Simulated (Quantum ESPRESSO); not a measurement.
# Magnetic state of SrMn2As2 from several starts

A self-consistent run ends on one state, which hangs on the start. Several orders of SrMn2As2 are started in Quantum ESPRESSO and their energies compared.

Program: Quantum ESPRESSO 7.5. Level of theory: PBE; plane waves with GBRV 1.5 PBE potentials, no spin-orbit coupling. Results are calculated unless marked as measured.

Experimental background.

“Antiferromagnetism in trigonal SrMn2As2 and CaMn2As2 single crystals” (2016, arxiv:1605.02052) quotes from earlier work for SrMn2As2, trigonal CaAl2Si2-type (companion study): moment (ordered moment per Mn, collinear AFM in ab plane) 3.6 μB [quoted from a companion neutron diffraction study].

This is a report of a sequence of runs, with most program output left out.

## Step 1: The structure

The structure is trigonal, space group P-3m1 (No. 164). Conventional cell: a = 4.076 Å, b = 4.076 Å, c = 7.351 Å, α = 90.00°, β = 90.00°, γ = 120.00°. Sr has 6 As at 3.14 Å nearest. Mn has 4 As at 2.43 to 2.48 Å nearest. As has 4 Mn at 2.43 to 2.48 Å and 3 Sr at 3.14 Å nearest. Farther neighbours are not listed.

The cell comes from Materials Project 2023-11-01, a database of computed structures, and need not be the stable phase.

## Step 2: Start 1: ferro ++

The signs are those of the starting moments on the seeded atoms, the atoms that are given a moment.

File pw.in:

```
&CONTROL
  calculation = 'scf'
  prefix = 'pwscf'
  outdir = './tmp'
  pseudo_dir = './pseudo'
  disk_io = 'nowf'
/
&SYSTEM
  ibrav = 0
  celldm(1) = 8
  nat = 5
  ntyp = 3
  ecutwfc = 40
  ecutrho = 280
  nbnd = 38
  occupations = 'smearing'
  smearing = 'fd'
  degauss = 0.00734986
  nspin = 2
  starting_magnetization(1) = 0
  starting_magnetization(2) = 0.2333
  starting_magnetization(3) = 0
/
&ELECTRONS
  conv_thr = 1d-08
  electron_maxstep = 150
  mixing_beta = 0.3
/
ATOMIC_SPECIES
Sr     87.6200 sr_pbe_v1.uspp.F.UPF
Mn     54.9380 mn_pbe_v1.5.uspp.F.UPF
As     74.9216 as_pbe_v1.uspp.F.UPF
CELL_PARAMETERS alat
   0.9628886845732    0.0000000000000    0.0000000000000
  -0.4814443422984    0.8338860618582    0.0000000000000
   0.0000000000000    0.0000000000000    1.7365324055280
ATOMIC_POSITIONS crystal
Sr      0.0000000000    0.0000000000    0.0000000000
Mn      0.6666666700    0.3333333300    0.3876830000
Mn      0.3333333300    0.6666666700    0.6123170000
As      0.6666666700    0.3333333300    0.7179570000
As      0.3333333300    0.6666666700    0.2820430000
K_POINTS automatic
12 12 6 0 0 0
```

Run with:

```sh
> OMP_NUM_THREADS=1 mpirun -n 4 pw.x -nk 4 -in pw.in > pw.out
```

Run time: 3.7 min. Hardware: 4 MPI ranks of Intel Xeon at 2.70GHz, shared host; peak memory 0.91 GiB.

Spin moment in the atom's sphere by atom:

| atom | spin moment in the atom's sphere (μB) |
| --- | --- |
| Sr1 | 0.01 |
| Mn2 | 2.80 |
| Mn3 | 2.80 |
| As4 | -0.09 |
| As5 | -0.09 |

Read from the output:

| Property | Result |
| --- | --- |
| smearing term TS | 0.1522 eV |
| magnetization | 5.927 μB |
| absolute magnetization | 6.53 μB |
| final state | ferromagnetic |

## Step 3: Start 2: antiferro +−

pw.in: that of step 2 with these lines changed.

```diff
@@ -11,6 +11,6 @@
   nat = 5
-  ntyp = 3
+  ntyp = 4
   ecutwfc = 40
   ecutrho = 280
-  nbnd = 38
+  nbnd = 34
   occupations = 'smearing'
@@ -21,3 +21,4 @@
   starting_magnetization(2) = 0.2333
-  starting_magnetization(3) = 0
+  starting_magnetization(3) = -0.2333
+  starting_magnetization(4) = 0
 /
@@ -30,3 +31,4 @@
 Sr     87.6200 sr_pbe_v1.uspp.F.UPF
-Mn     54.9380 mn_pbe_v1.5.uspp.F.UPF
+Mn1    54.9380 mn_pbe_v1.5.uspp.F.UPF
+Mn2    54.9380 mn_pbe_v1.5.uspp.F.UPF
 As     74.9216 as_pbe_v1.uspp.F.UPF
@@ -38,4 +40,4 @@
 Sr      0.0000000000    0.0000000000    0.0000000000
-Mn      0.6666666700    0.3333333300    0.3876830000
-Mn      0.3333333300    0.6666666700    0.6123170000
+Mn1     0.6666666700    0.3333333300    0.3876830000
+Mn2     0.3333333300    0.6666666700    0.6123170000
 As      0.6666666700    0.3333333300    0.7179570000
```

It took 3.9 min on 4 MPI ranks; peak memory 0.88 GiB; 15 min of CPU time.

Spin moment in the atom's sphere by atom:

| atom | spin moment in the atom's sphere (μB) |
| --- | --- |
| Sr1 | 0.00 |
| Mn2 | 3.33 |
| Mn3 | -3.33 |
| As4 | 0.02 |
| As5 | -0.02 |

This step gave:

- smearing term TS: 0.07412 eV
- magnetization: 0 μB
- absolute magnetization: 7.687 μB
- final state: antiferromagnetic

## Step 4: Run 3, typed as antiferro q=(0,0,1/2) +−−+

This order needs a doubled cell of 10 atoms. The wavevector q is in fractions of the reciprocal vectors of the crystal's primitive cell, as the cells of these inputs are built from it; moments change sign between cells as cos(2π q·R).

File pw.in:

```
&CONTROL
  calculation = 'scf'
  prefix = 'pwscf'
  outdir = './tmp'
  pseudo_dir = './pseudo'
  disk_io = 'nowf'
/
&SYSTEM
  ibrav = 0
  celldm(1) = 8
  nat = 10
  ntyp = 4
  ecutwfc = 40
  ecutrho = 280
  nbnd = 64
  occupations = 'smearing'
  smearing = 'fd'
  degauss = 0.00734986
  nspin = 2
  starting_magnetization(1) = 0
  starting_magnetization(2) = 0.2333
  starting_magnetization(3) = -0.2333
  starting_magnetization(4) = 0
/
&ELECTRONS
  conv_thr = 2d-08
  electron_maxstep = 150
  mixing_beta = 0.3
/
ATOMIC_SPECIES
Sr     87.6200 sr_pbe_v1.uspp.F.UPF
Mn1    54.9380 mn_pbe_v1.5.uspp.F.UPF
Mn2    54.9380 mn_pbe_v1.5.uspp.F.UPF
As     74.9216 as_pbe_v1.uspp.F.UPF
CELL_PARAMETERS alat
   0.9628886845732    0.0000000000000    0.0000000000000
  -0.4814443422984    0.8338860618582    0.0000000000000
   0.0000000000000    0.0000000000000    3.4730648110561
ATOMIC_POSITIONS crystal
Sr      0.0000000000    0.0000000000    0.0000000000
Sr      0.0000000000    0.0000000000    0.5000000000
Mn1     0.6666666700    0.3333333300    0.1938415000
Mn2     0.6666666700    0.3333333300    0.6938415000
Mn2     0.3333333300    0.6666666700    0.3061585000
Mn1     0.3333333300    0.6666666700    0.8061585000
As      0.6666666700    0.3333333300    0.3589785000
As      0.6666666700    0.3333333300    0.8589785000
As      0.3333333300    0.6666666700    0.1410215000
As      0.3333333300    0.6666666700    0.6410215000
K_POINTS automatic
12 12 3 0 0 0
```

It took 11 min on 4 MPI ranks; peak memory 1.5 GiB; 42 min of CPU time.

Spin moment in the atom's sphere by atom:

| atom | spin moment in the atom's sphere (μB) |
| --- | --- |
| Sr1 | 0.01 |
| Sr2 | -0.01 |
| Mn3 | 3.33 |
| Mn4 | -3.33 |
| Mn5 | -3.33 |
| Mn6 | 3.33 |
| As7 | 0.02 |
| As8 | -0.02 |
| As9 | -0.02 |
| As10 | 0.02 |

This step gave:

| Item | Value |
| --- | --- |
| smearing term TS | 0.1444 eV |
| magnetization | 0 μB |
| absolute magnetization | 15.37 μB |
| final state | antiferromagnetic |

## Step 5: Start 4: antiferro q=(0,0,1/2) +−+−

This order needs a doubled cell of 10 atoms.

pw.in: that of step 4 with these lines changed.

```diff
@@ -43,4 +43,4 @@
 Mn2     0.6666666700    0.3333333300    0.6938415000
-Mn2     0.3333333300    0.6666666700    0.3061585000
-Mn1     0.3333333300    0.6666666700    0.8061585000
+Mn1     0.3333333300    0.6666666700    0.3061585000
+Mn2     0.3333333300    0.6666666700    0.8061585000
 As      0.6666666700    0.3333333300    0.3589785000
```

The job ended after 10 min (4 MPI ranks; peak memory 1.5 GiB).

Read from the output:

* smearing term TS: 0.2699 eV
* magnetization: 0 μB
* absolute magnetization: 13.21 μB
* final state: antiferromagnetic
* largest moment: 2.828 μB

## Step 6: Run 5 (no spin polarisation)

File pw.in:

```
&CONTROL
  calculation = 'scf'
  prefix = 'pwscf'
  outdir = './tmp'
  pseudo_dir = './pseudo'
  disk_io = 'nowf'
/
&SYSTEM
  ibrav = 0
  celldm(1) = 8
  nat = 5
  ntyp = 3
  ecutwfc = 40
  ecutrho = 280
  nbnd = 34
  occupations = 'smearing'
  smearing = 'fd'
  degauss = 0.00734986
/
&ELECTRONS
  conv_thr = 1d-08
  electron_maxstep = 150
  mixing_beta = 0.3
/
ATOMIC_SPECIES
Sr     87.6200 sr_pbe_v1.uspp.F.UPF
Mn     54.9380 mn_pbe_v1.5.uspp.F.UPF
As     74.9216 as_pbe_v1.uspp.F.UPF
CELL_PARAMETERS alat
   0.9628886845732    0.0000000000000    0.0000000000000
  -0.4814443422984    0.8338860618582    0.0000000000000
   0.0000000000000    0.0000000000000    1.7365324055280
ATOMIC_POSITIONS crystal
Sr      0.0000000000    0.0000000000    0.0000000000
Mn      0.6666666700    0.3333333300    0.3876830000
Mn      0.3333333300    0.6666666700    0.6123170000
As      0.6666666700    0.3333333300    0.7179570000
As      0.3333333300    0.6666666700    0.2820430000
K_POINTS automatic
12 12 6 0 0 0
```

Wall time 82 s (4 MPI ranks); peak memory 0.6 GiB; 5.4 min of CPU time.

Numbers from this step:

```yaml
smearing_term_ts: 0.2853 eV
final_state: non-magnetic (no spin polarisation)
```

## Step 7: Energies of the orders

An order is kept where moments of 0.15 μB or more survive with the typed signs; meshes match where a doubled cell samples the same k points as the first cell.

Orders:

| start | final state | typed order kept | energy over the lowest (meV a seeded atom) | largest site moment (μB) | net moment (μB a cell of the first run) | mesh matched | CPU time (s) |
| --- | --- | --- | --- | --- | --- | --- | --- |
| ferro ++ | ferromagnetic | yes | 263.7 | 2.801 | 5.927 | yes | 868.7 |
| antiferro +- | antiferromagnetic | yes | 0 | 3.325 | 0 | yes | 892.8 |
| antiferro q=(0,0,1/2) +--+ | antiferromagnetic | yes | 9.431 | 3.332 | 0 | yes | 2533 |
| antiferro q=(0,0,1/2) +-+- | antiferromagnetic | yes | 240.1 | 2.828 | 0 | yes | 2417 |
| no spin polarisation | non-magnetic | - | 821.5 | 0 | 0 | yes | 325.6 |

## Step 8: Results

```json
{
  "lowest state found": "antiferromagnetic (from antiferro +-)",
  "largest site moment": "3.33 μB",
  "next state with moments": "antiferromagnetic, 9.43 meV a seeded atom higher",
  "state without moments": "821 meV a seeded atom higher"
}
```

**Reading.** This is the lowest of 5 collinear or spinless starts, no proof of the ground state. A computed site moment is spin alone and hangs on the region that is counted: the program's spheres do not touch and miss the tail of the moment. Measured moments hold any orbital part as well, and belong to the order of the sample, which need not be the order of this run. Energies are free energies at an electronic temperature of 1160 K, which lowers moments and differences where the moments are itinerant.

Computed beside measured:

| quantity | measured | in the sphere |
| --- | --- | --- |
| moment (Mn) (μB) | 3.6 | 3.33 (-7.6 %) |

Measured values from arxiv:1605.02052 (2016).

How well it matches: The moment is off by -7.6 %. No cell relaxation is part of this session.

[Logs and program files are shortened in this print: banners, set-up blocks, solver, clock and traceback lines can be left out without a mark of their own.]

[Logs are printed without paths, hosts, clocks, repeated set-up lines and the standing remarks that a program may print on its own settings, such as how far it seeks lower states.]

[Hosts, paths, dates, database ids (printed as entryN), source tags and the programs' standing remarks are cut or masked in the printed files.]

[Where a cell is said to come from a database of computed structures, the database is the Materials Project.]
